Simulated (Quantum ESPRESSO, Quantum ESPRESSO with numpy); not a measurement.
# GaAs: band edges, effective masses and transport, part 6 of 6

Aim: where do the bands of GaAs have their extrema, how heavy are electrons and holes, and what Seebeck coefficient follows?

Quantum ESPRESSO 7.5; DFT PBEsol, scalar-relativistic, plane waves, GBRV ultrasoft pseudopotentials.

So far. Step 4 (Ground state): At this level the gap is 0.44 eV on the k-mesh of the self-consistent run, which can miss the band edges. Step 6 (Bands along a path): On this path the gap is direct, 0.44 eV, with the valence top at Γ and the conduction bottom at Γ. The relaxed cell has a = 5.656 Å (conventional setting).

## (9) Curvature at the band edges

Central differences along 13 directions give the curvature at each extremum. Two step lengths are used, which the caption names.

Input file bands.in:

```
 &control
  verbosity = 'high'
    calculation='bands',
    prefix='x',
    outdir='./tmp',
    pseudo_dir='./pseudo',
 /
 &system
  nbnd = 20
    ibrav=0,
    nat=2,
    ntyp=2,
    ecutwfc=45.0,
    ecutrho=270.0,
    occupations='fixed',
 /
 &electrons
  diago_full_acc = .true.
  diago_thr_init = 1.0d-9
    conv_thr=1.0d-12,
    mixing_beta=0.7,
    electron_maxstep=100,
 /
ATOMIC_SPECIES
 Ga     69.7230  Ga.upf
 As     74.9216  As.upf
CELL_PARAMETERS angstrom
     0.000000000    2.827987148    2.827987148
     2.827987148    0.000000000    2.827987148
     2.827987148    2.827987148    0.000000000
ATOMIC_POSITIONS crystal
 Ga     0.000000000   0.000000000   0.000000000
 As     0.250000000   0.250000000   0.250000000
K_POINTS crystal
 212
   0.000000000  0.000000000  0.000000000 1
   0.000000000  0.003600705  0.003600705 1
   0.003600705  0.000000000  0.003600705 1
   0.003600705  0.003600705  0.000000000 1
   0.002546083  0.002546083  0.005092166 1
  -0.002546083  0.002546083  0.000000000 1
   0.002546083  0.005092166  0.002546083 1
  -0.002546083  0.000000000  0.002546083 1
      [... 204 more points cut here ...]
```

Run with:

```
> OMP_NUM_THREADS=1 mpirun -n 8 pw.x -nk 8 -in bands.in > bands.out
```

The program printed:

```text
[banner, memory and clock lines left out]
Program PWSCF v.7.5

     Atomic positions and unit cell read from directory:
     ./tmp/x.save/

     Message from routine setup:
     using ibrav=0 with symmetry is DISCOURAGED, use correct ibrav instead

     G-vector sticks info

     bravais-lattice index     =            0
     lattice parameter (alat)  =       7.5577  a.u.
     unit-cell volume          =     305.2523 (a.u.)^3
     number of atoms/cell      =            2
     number of atomic types    =            2
     number of electrons       =        24.00
     number of Kohn-Sham states=           20
     kinetic-energy cutoff     =      45.0000  Ry
     charge density cutoff     =     270.0000  Ry
     Exchange-correlation= SLA  PW   PSX  PSC
                           (   1   4  10   8   0   0   0)

     celldm(1)=   7.557729  celldm(2)=   0.000000  celldm(3)=   0.000000
     celldm(4)=   0.000000  celldm(5)=   0.000000  celldm(6)=   0.000000

     crystal axes: (cart. coord. in units of alat)
               a(1) = (   0.000000   0.707107   0.707107 )
               a(2) = (   0.707107   0.000000   0.707107 )
               a(3) = (   0.707107   0.707107   0.000000 )

     reciprocal axes: (cart. coord. in units 2 pi/alat)
               b(1) = ( -0.707107  0.707107  0.707107 )
               b(2) = (  0.707107 -0.707107  0.707107 )
               b(3) = (  0.707107  0.707107 -0.707107 )

     PseudoPot. # 1 for Ga read from file:
     ./pseudo/Ga.upf
     Pseudo is Ultrasoft + core correction, Zval = 19.0
     Using radial grid of  871 points,  6 beta functions with:
                l(1) =   0
                l(2) =   0
                l(3) =   1
                l(4) =   1
                l(5) =   2
                l(6) =   2
     Q(r) pseudized with  8 coefficients,  rinner =    1.250   1.250   1.250
                                                       1.250   1.250

     PseudoPot. # 2 for As read from file:
     ./pseudo/As.upf
     Pseudo is Ultrasoft + core correction, Zval =  5.0
     Using radial grid of  875 points,  6 beta functions with:
                l(1) =   0
                l(2) =   0
                l(3) =   1
                l(4) =   1
                l(5) =   2
                l(6) =   2
     Q(r) pseudized with  8 coefficients,  rinner =    1.300   1.300   1.300
                                                       1.300   1.300

     atomic species   valence    mass     pseudopotential
     Ga               19.00    69.72300     Ga( 1.00)
     As                5.00    74.92160     As( 1.00)

     24 Sym. Ops. (no inversion) found

   Cartesian axes

     site n.     atom                  positions (alat units)
         1        Ga     tau(   1) = (   0.0000000   0.0000000   0.0000000  )
         2        As     tau(   2) = (   0.3535534   0.3535534   0.3535534  )

   Crystallographic axes

     site n.     atom                  positions (cryst. coord.)
         1        Ga     tau(   1) = (  0.0000000  0.0000000  0.0000000  )
         2        As     tau(   2) = (  0.2500000  0.2500000  0.2500000  )

     number of k points=   212
                       cart. coord. in units 2pi/alat
        k(    1) = (   0.0000000   0.0000000   0.0000000), wk =   0.0094340
        k(    2) = (   0.0050922  -0.0000000   0.0000000), wk =   0.0094340
        k(    3) = (  -0.0000000   0.0050922   0.0000000), wk =   0.0094340
        k(    4) = (   0.0000000  -0.0000000   0.0050922), wk =   0.0094340
        k(    5) = (   0.0036007   0.0036007   0.0000000), wk =   0.0094340
        k(    6) = (   0.0036007  -0.0036007   0.0000000), wk =   0.0094340
        [...]

                       cryst. coord.
        k(    1) = (   0.0000000   0.0000000   0.0000000), wk =   0.0094340
        k(    2) = (   0.0000000   0.0036007   0.0036007), wk =   0.0094340
        k(    3) = (   0.0036007   0.0000000   0.0036007), wk =   0.0094340
        k(    4) = (   0.0036007   0.0036007   0.0000000), wk =   0.0094340
        k(    5) = (   0.0025461   0.0025461   0.0050922), wk =   0.0094340
        k(    6) = (  -0.0025461   0.0025461   0.0000000), wk =   0.0094340
        [...]

     Dense  grid:    22995 G-vectors     FFT dimensions: (  40,  40,  40)

     Smooth grid:    12387 G-vectors     FFT dimensions: (  36,  36,  36)

     Dynamical RAM for                 wfc:       0.47 MB

     Dynamical RAM for     wfc (w. buffer):       0.47 MB

     Dynamical RAM for           str. fact:       0.70 MB

     Dynamical RAM for           local pot:       0.00 MB

     Dynamical RAM for          nlocal pot:       0.85 MB

     Dynamical RAM for                qrad:       2.64 MB

     Dynamical RAM for          rho,v,vnew:       2.52 MB

     Dynamical RAM for           G-vectors:       1.41 MB

     Dynamical RAM for          h,s,v(r/c):       0.07 MB

     Dynamical RAM for          <psi|beta>:       0.01 MB

     Dynamical RAM for                 psi:       0.95 MB

     Dynamical RAM for                hpsi:       0.95 MB

     Dynamical RAM for                spsi:       0.95 MB

     Dynamical RAM for      wfcinit/wfcrot:       0.96 MB

     Dynamical RAM for           addusdens:       8.51 MB

     The potential is recalculated from file :
     ./tmp/x.save/charge-density

     Starting wfcs are   16 randomized atomic wfcs +    4 random wfcs

     Band Structure Calculation
     Davidson diagonalization with overlap

     Computing kpt #:     1  of    27 on this pool

     Computing kpt #:     2  of    27 on this pool

     Computing kpt #:     3  of    27 on this pool

     Computing kpt #:     4  of    27 on this pool

     Computing kpt #:     5  of    27 on this pool

     Computing kpt #:     6  of    27 on this pool

     Computing kpt #:     7  of    27 on this pool

     Computing kpt #:     8  of    27 on this pool

     Computing kpt #:     9  of    27 on this pool

     Computing kpt #:    10  of    27 on this pool

     Computing kpt #:    11  of    27 on this pool

     Computing kpt #:    12  of    27 on this pool

     Computing kpt #:    13  of    27 on this pool

     Computing kpt #:    14  of    27 on this pool

     Computing kpt #:    15  of    27 on this pool

     Computing kpt #:    16  of    27 on this pool

[...]
Computing kpt #:    20  of    27 on this pool

     Computing kpt #:    21  of    27 on this pool

     Computing kpt #:    22  of    27 on this pool

     Computing kpt #:    23  of    27 on this pool

     Computing kpt #:    24  of    27 on this pool

     Computing kpt #:    25  of    27 on this pool

     Computing kpt #:    26  of    27 on this pool

     Computing kpt #:    27  of    27 on this pool

     ethr =  1.00E-09,  avg # of iterations = 59.7

     End of band structure calculation

          k = 0.0000 0.0000 0.0000 (  1471 PWs)   bands (ev):

   -86.9822 -86.9822 -86.9822  -7.5956  -7.5956  -7.5956  -7.5151  -7.5151
    -5.6088   7.1401   7.1401   7.1401   7.5820  10.8404  10.8404  10.8404
    14.5729  17.2726  17.2726  18.6231

          k = 0.0051-0.0000 0.0000 (  1471 PWs)   bands (ev):

   -86.9822 -86.9822 -86.9822  -7.5957  -7.5956  -7.5956  -7.5151  -7.5151
    -5.6086   7.1307   7.1394   7.1394   7.5913  10.8396  10.8414  10.8414
    14.5742  17.2676  17.2728  18.6235

          k =-0.0000 0.0051 0.0000 (  1471 PWs)   bands (ev):

   -86.9822 -86.9822 -86.9822  -7.5957  -7.5956  -7.5956  -7.5151  -7.5151
    -5.6086   7.1307   7.1394   7.1394   7.5913  10.8396  10.8414  10.8414
    14.5742  17.2676  17.2728  18.6235

          k = 0.0000-0.0000 0.0051 (  1471 PWs)   bands (ev):

   -86.9822 -86.9822 -86.9822  -7.5957  -7.5956  -7.5956  -7.5151  -7.5151
    -5.6086   7.1307   7.1394   7.1394   7.5913  10.8396  10.8414  10.8414
    14.5742  17.2676  17.2728  18.6235

     [... levels at further points cut ...]
          k = 0.0110-0.0110-0.0110 (  1471 PWs)   bands (ev):

   -86.9822 -86.9822 -86.9822  -7.5959  -7.5956  -7.5956  -7.5151  -7.5151
    -5.6059   7.0227   7.1358   7.1358   7.6874  10.8432  10.8468  10.8468
    14.5913  17.2397  17.2397  18.6034

     XML data file, pseudopotentials, collected wavefunctions
```

Wall time 15 s (8 MPI ranks of Arm Neoverse V2, shared host); peak memory 0.09 GiB.

Numbers from this step:

```yaml
gap: 0.4419 eV
least_direct_gap_at_the_extrema: 0.4419 eV
```

Principal masses from central differences at 0.008 and 0.03 1/Å; none where several bands meet, where no mass tensor could be fitted or where the gap at the point is too small for a parabola; 0.04 and 0.08 1/Å away from Γ, extrapolated to zero step, since the plane-wave count jumps with k. Band extrema:

| band | point | k1 | k2 | k3 | valleys in the zone | degeneracy | E - E_VBM (eV) | direct gap there (eV) | m1 (m_e) | m2 (m_e) | m3 (m_e) | DOS mass of one valley (m_e) | conductivity mass (m_e) | non-parabolicity (1/eV) |
| --- | --- | --- | --- | --- | --- | --- | --- | --- | --- | --- | --- | --- | --- | --- |
| conduction | Γ | 0 | 0 | 0 | 1 | 1 | 0.4419 | 0.4419 | 0.0262 | 0.0262 | 0.0262 | 0.0262 | 0.0262 | 2.2 |
| conduction | L | 0 | 0 | 0.5 | 4 | 1 | 0.9245 | 2.069 | 0.0991 | 0.0991 | 1.67 | 0.254 | 0.144 | 0.35 |
| conduction | Γ-X 0.86 | 0 | 0.4301 | 0.4301 | 6 | 1 | 1.311 | 3.92 | 0.213 | 0.213 | 1.11 | 0.37 | 0.292 | - |
| valence | Γ | 0 | 0 | 0 | 1 | 3 | 0 | 0.4419 | - | - | - | - | - | - |

Cartesian directions of the cell. Directional masses, by row:

| band | point | branch from the edge | offset from the edge (eV) | m along 100 (m_e) | m along 010 (m_e) | m along 001 (m_e) | m along 110 (m_e) | m along 101 (m_e) | m along 011 (m_e) | m along 111 (m_e) |
| --- | --- | --- | --- | --- | --- | --- | --- | --- | --- | --- |
| conduction | Γ | 1 | 0 | 0.0261 | 0.0261 | 0.0261 | 0.0262 | 0.0262 | 0.0262 | 0.0262 |
| conduction | L | 1 | 0 | 0.144 | 0.144 | 0.144 | 0.266 | 0.0992 | 0.0992 | 0.111 |
| conduction | Γ-X 0.86 | 1 | 0 | 1.12 | 0.213 | 0.213 | 0.358 | 0.358 | 0.214 | 0.292 |
| valence | Γ | 1 | 0 | 0.34 | 0.34 | 0.34 | 2.45 | 2.45 | 2.45 | 0.8 |
| valence | Γ | 2 | 0 | 0.34 | 0.34 | 0.34 | 0.34 | 0.34 | 0.34 | 0.8 |
| valence | Γ | 3 | 0 | 0.026 | 0.026 | 0.026 | 0.0245 | 0.0245 | 0.0245 | 0.024 |

Band alignment, in eV, zero at the valence-band maximum:

|  | energy (eV) |
| --- | --- |
| conduction Γ | 0.44 |
| conduction L | 0.93 |
| conduction Γ-X 0.86 | 1.31 |
| valence Γ | 0.00 |
| valence Γ | 0.00 |
| valence Γ | 0.00 |

The refined gap is 0.442 eV, within a few meV of the value on the ground-state mesh. The valence top is threefold here, which spin–orbit coupling would split.

## (10) Transport from the interpolated bands

The bands are interpolated by star functions and summed on a fine mesh. With rigid bands and one relaxation time τ, the Seebeck coefficient is free of τ and the conductivities scale with it.

This step: DFT PBEsol, scalar-relativistic, plane waves, GBRV ultrasoft pseudopotentials (Quantum ESPRESSO with numpy post-processing).

This step gave:

```
hole density-of-states mass at 300 K     : 1.1 m_e, all valleys
electron density-of-states mass at 300 K : 0.0452 m_e, all valleys; rough where light
gap used                                 : 0.4419 eV
```

Rigid bands, constant relaxation time; rows that the mesh does not resolve are left out; x, y and z agree. Transport, by row:

| T (K) | doping (cm^-3, + holes) | mu - E_VBM (eV) | S x (uV/K) | sigma/tau x (1/(Ω m s)) | kappa_e/tau x (W/(m K s)) | S² sigma/tau x (W/(m K² s)) | R_H, B along z (cm³/C) | Lorenz number (1e-8 V²/K²) | conductivity mass (m_e) | minority/majority carriers | mean S with tau ~ 1/DOS (uV/K) |
| --- | --- | --- | --- | --- | --- | --- | --- | --- | --- | --- | --- |
| 300 | -1.00e21 | 1.347 | -29.6 | 1.35e20 | 9.99e14 | 1.19e11 | -0.0051 | 2.46 | 0.208 | 6.80e-25 | 17.7 |
| 300 | -3.00e20 | 1.128 | -42.1 | 5.19e19 | 3.67e14 | 9.19e10 | -0.0179 | 2.35 | 0.163 | 1.10e-20 | -18.8 |
| 300 | -1.00e20 | 1.007 | -69.4 | 2.10e19 | 1.53e14 | 1.01e11 | -0.0586 | 2.44 | 0.134 | 3.50e-18 | 22.5 |
| 300 | 1.00e17 | 0.1466 | 735.9 | 7.28e15 | 4.60e10 | 3.95e9 | 82.4 | 2.1 | 0.387 | 2.60e-5 | 629.3 |
| 300 | 1.00e18 | 0.0868 | 538.2 | 7.29e16 | 4.43e11 | 2.11e10 | 8.24 | 2.02 | 0.386 | 2.60e-7 | 466.3 |
| 300 | 3.00e18 | 0.0578 | 444 | 2.20e17 | 1.33e12 | 4.33e10 | 2.73 | 2.02 | 0.385 | 2.80e-8 | 373.1 |
| 300 | 1.00e19 | 0.0247 | 342.2 | 7.39e17 | 4.44e12 | 8.65e10 | 0.808 | 2 | 0.381 | 2.40e-9 | 273.6 |
| 300 | 3.00e19 | -0.0089 | 252.4 | 2.27e18 | 1.33e13 | 1.45e11 | 0.257 | 1.96 | 0.372 | 2.10e-10 | 191.3 |
| 300 | 1.00e20 | -0.056 | 158.9 | 7.95e18 | 4.47e13 | 2.01e11 | 0.0694 | 1.87 | 0.354 | 1.00e-11 | 122.7 |
| 300 | 3.00e20 | -0.1259 | 79.5 | 2.44e19 | 1.53e14 | 1.54e11 | 0.0204 | 2.09 | 0.347 | 2.30e-13 | 58.8 |
| 300 | 1.00e21 | -0.282 | 36.9 | 7.20e19 | 5.19e14 | 9.80e10 | 0.00563 | 2.4 | 0.392 | 1.70e-16 | 19 |
| 600 | -1.00e21 | 1.329 | -57.2 | 1.32e20 | 1.98e15 | 4.30e11 | -0.00518 | 2.5 | 0.214 | 6.30e-13 | 13.1 |
| 600 | -3.00e20 | 1.115 | -82.6 | 5.05e19 | 7.12e14 | 3.45e11 | -0.0181 | 2.35 | 0.167 | 1.30e-10 | -8.5 |
| 600 | -1.00e20 | 0.9825 | -117.3 | 2.03e19 | 3.22e14 | 2.79e11 | -0.0601 | 2.65 | 0.139 | 5.20e-9 | 67.8 |
| 600 | -3.00e19 | 0.8633 | -110.3 | 8.18e18 | 1.77e14 | 9.96e10 | -0.22 | 3.61 | 0.103 | 1.70e-7 | 38.5 |
| 600 | 1.00e17 | 0.3249 | -112 | 5.32e16 | 9.03e12 | 6.67e8 | -45.6 | 28.3 | - | 0.42 | -345.9 |
| 600 | 1.00e18 | 0.2335 | 521.8 | 8.57e16 | 6.24e12 | 2.33e10 | 2.39 | 12.1 | 0.333 | 0.013 | -379.4 |
| 600 | 3.00e18 | 0.177 | 512.6 | 2.36e17 | 4.36e12 | 6.20e10 | 2.07 | 3.08 | 0.359 | 0.0014 | -24.9 |
| 600 | 1.00e19 | 0.1136 | 420 | 7.79e17 | 8.59e12 | 1.37e11 | 0.67 | 1.84 | 0.362 | 1.30e-4 | 297.4 |
| 600 | 3.00e19 | 0.0534 | 327 | 2.34e18 | 2.44e13 | 2.51e11 | 0.222 | 1.73 | 0.361 | 1.30e-5 | 272.5 |
| 600 | 1.00e20 | -0.0205 | 225.9 | 7.86e18 | 8.32e13 | 4.01e11 | 0.0646 | 1.76 | 0.359 | 9.60e-7 | 184.9 |
| 600 | 3.00e20 | -0.1096 | 139.2 | 2.34e19 | 2.70e14 | 4.53e11 | 0.0203 | 1.92 | 0.362 | 5.70e-8 | 104.7 |
| 600 | 1.00e21 | -0.2735 | 71.5 | 7.13e19 | 9.65e14 | 3.64e11 | 0.00559 | 2.25 | 0.395 | 7.20e-10 | 40.7 |
| 900 | -3.00e20 | 1.089 | -121.3 | 4.82e19 | 1.06e15 | 7.10e11 | -0.0186 | 2.44 | 0.175 | 4.80e-7 | 22.9 |
| 900 | -1.00e20 | 0.9422 | -158.6 | 1.93e19 | 4.98e14 | 4.84e11 | -0.0622 | 2.87 | 0.146 | 9.50e-6 | 51.3 |
| 900 | -3.00e19 | 0.801 | -165.2 | 7.56e18 | 2.61e14 | 2.06e11 | -0.231 | 3.83 | 0.112 | 2.00e-4 | -2.3 |
| 900 | -1.00e19 | 0.6663 | -162.2 | 3.36e18 | 1.17e14 | 8.82e10 | -0.696 | 3.86 | 0.0843 | 0.0033 | -66.4 |
| 900 | -1.00e18 | 0.4559 | -195.7 | 6.88e17 | 4.90e13 | 2.63e10 | -3.97 | 7.92 | - | 0.34 | -177.6 |
| 900 | -1.00e17 | 0.4145 | -153.9 | 4.88e17 | 5.93e13 | 1.16e10 | -5.14 | 13.5 | - | 0.9 | -210.2 |
| 900 | 1.00e17 | 0.4054 | -136 | 4.57e17 | 6.23e13 | 8.45e9 | -5.31 | 15.2 | - | 0.9 | -218.3 |
| 900 | 1.00e18 | 0.368 | -18.5 | 3.71e17 | 7.43e13 | 1.28e8 | -5.1 | 22.3 | - | 0.36 | -251.6 |
| 900 | 3.00e18 | 0.3102 | 246.1 | 3.77e17 | 7.48e13 | 2.29e10 | -1.87 | 22 | - | 0.085 | -292 |
| 900 | 1.00e19 | 0.2221 | 418 | 8.13e17 | 4.51e13 | 1.42e11 | 0.363 | 6.16 | 0.35 | 0.0092 | -242.6 |
| 900 | 3.00e19 | 0.1348 | 367.9 | 2.31e18 | 4.73e13 | 3.12e11 | 0.198 | 2.28 | 0.367 | 0.001 | 72.7 |
| 900 | 1.00e20 | 0.032 | 271.3 | 7.62e18 | 1.25e14 | 5.61e11 | 0.0613 | 1.82 | 0.37 | 8.10e-5 | 198.5 |
| 900 | 3.00e20 | -0.0798 | 183.1 | 2.25e19 | 3.83e14 | 7.54e11 | 0.0198 | 1.89 | 0.376 | 6.40e-6 | 138.4 |
| 900 | 1.00e21 | -0.2588 | 103.5 | 7.00e19 | 1.34e15 | 7.51e11 | 0.00548 | 2.13 | 0.402 | 1.90e-7 | 64.3 |

Mean of the diagonal. The Seebeck coefficient by p-type doping:

| p-type doping (cm^-3) | 300 K (μV/K) | 600 K (μV/K) | 900 K (μV/K) |
| --- | --- | --- | --- |
| 1.0e17 | 736 | -112 | -136 |
| 1.0e18 | 538 | 522 | -18.5 |
| 3.0e18 | 444 | 513 | 246 |
| 1.0e19 | 342 | 420 | 418 |
| 3.0e19 | 252 | 327 | 368 |
| 1.0e20 | 159 | 226 | 271 |
| 3.0e20 | 79.5 | 139 | 183 |
| 1.0e21 | 36.9 | 71.5 | 104 |

The density of states by energy, zero at the valence-band maximum; read off at these points:

| energy (eV) | density of states (states/eV/cell) |
| --- | --- |
| -1.50 | 1.35 |
| -1.40 | 1.38 |
| -1.30 | 1.24 |
| -1.20 | 1.26 |
| -1.10 | 1.10 |
| -1.00 | 0.814 |
| -0.94 | 0.83 |
| -0.90 | 0.716 |
| -0.80 | 0.606 |
| -0.70 | 0.540 |
| -0.60 | 0.459 |
| -0.50 | 0.366 |
| -0.40 | 0.339 |
| -0.30 | 0.277 |
| -0.20 | 0.196 |
| -0.10 | 0.139 |
| 0.00 | 0.014 |
| 0.10 | 0 |
| 0.20 | 0 |
| 0.30 | 0 |
| 0.40 | 0 |
| 0.50 | 0 |
| 0.60 | 0.00400 |
| 0.70 | 0.00100 |
| 0.80 | 0.004 |
| 0.90 | 0.003 |
| 1.00 | 0.058 |
| 1.10 | 0.064 |
| 1.20 | 0.124 |
| 1.30 | 0.144 |
| 1.40 | 0.282 |
| 1.50 | 0.472 |
| 1.60 | 0.616 |
| 1.70 | 0.717 |
| 1.80 | 0.837 |
| 1.90 | 0.924 |
| 1.92 | 1.06 |

The hot, lightly doped rows show conduction by both carriers. Its onset is set by the gap, which a semilocal level does not get right.

Settings: bands on 18×18×18 points, 1247 star functions (5 a point), sums on 108×108×108; no shift of the gap.

The thermal density-of-states mass of electrons, 0.045 mₑ, differs from 0.026 mₑ from the curvature and the valley count: the sum on the mesh is rough for so light a band.

## (11) Summary of results

```
gap                                                      : 0.442 eV, direct
valence-band maximum                                     : Γ
conduction-band minimum                                  : Γ
electron masses (mₑ)                                     : 0.0262, 0.0262, 0.0262
hole masses along [100], from the top branch down (mₑ)   : 0.34, 0.34, 0.026
hole masses along [111], from the top branch down (mₑ)   : 0.8, 0.8, 0.024
Seebeck coefficient at 300 K, p-type 1e19 cm⁻³ (x, y, z) : 342, 342, 342 µV/K
```

What this shows: GaAs has a direct gap of 0.44 eV at this level, from Γ to Γ, with conductivity masses of 0.026 mₑ (from the curvature) for electrons and 0.39 mₑ (thermal average) for holes. The conduction valley is nearly isotropic. It turns non-parabolic quickly (2.2 per eV), so the mass rises with filling. The valence top is 3-fold degenerate, so holes have several branches whose masses depend on direction. Spin–orbit coupling, left out here, would split a branch off, which lowers the hole density of states and the p-type Seebeck coefficient. At 1e20 cm⁻³ and 300 K the power factor over τ is larger for holes, by a factor of 2.0; equal relaxation times are assumed, which favours heavy bands. At low doping and high temperature, carriers excited across this gap cut the Seebeck coefficient and raise the Lorenz number. In a two-band k·p picture mₑ/m* = 1 + E_P/E_g, which gives a Kane energy of 16 eV: the mass scales with the gap, so a level that opens the gap makes the electrons heavier. Between 1e17 and 1e18 cm⁻³ the Seebeck coefficient of holes falls by 198 µV/K, the (k/e) ln 10 = 198 µV/K a decade of a non-degenerate gas. Semilocal functionals usually give gaps that are too small, and light masses that are too light along with them. Spin–orbit coupling is left out, which can shift and split bands of the heavier elements.

Calculation against experiment:

```
                  quantity  measured  PBEsol GBRV ultrasoft, Quantum ESPRESSO
band gap (direct gap) (eV)     1.412                          0.44 (-0.97 eV)
```

Measured values from arxiv:0805.2212 (2008).

Verdict: The band gap is off by -0.97 eV: a clear miss. Local and semilocal functionals usually give gaps below the measured ones. Zero-point and thermal motion shift the measured gap.

[Launcher and loader lines and one remark on files are left out of these logs.]

[Logs are printed without paths, hosts, clocks, repeated set-up lines and the standing remarks that a program may print on its own settings, such as how far it seeks lower states.]

[Hosts, paths, dates, database ids (printed as entryN), source tags and the programs' standing remarks are cut or masked in the printed files.]
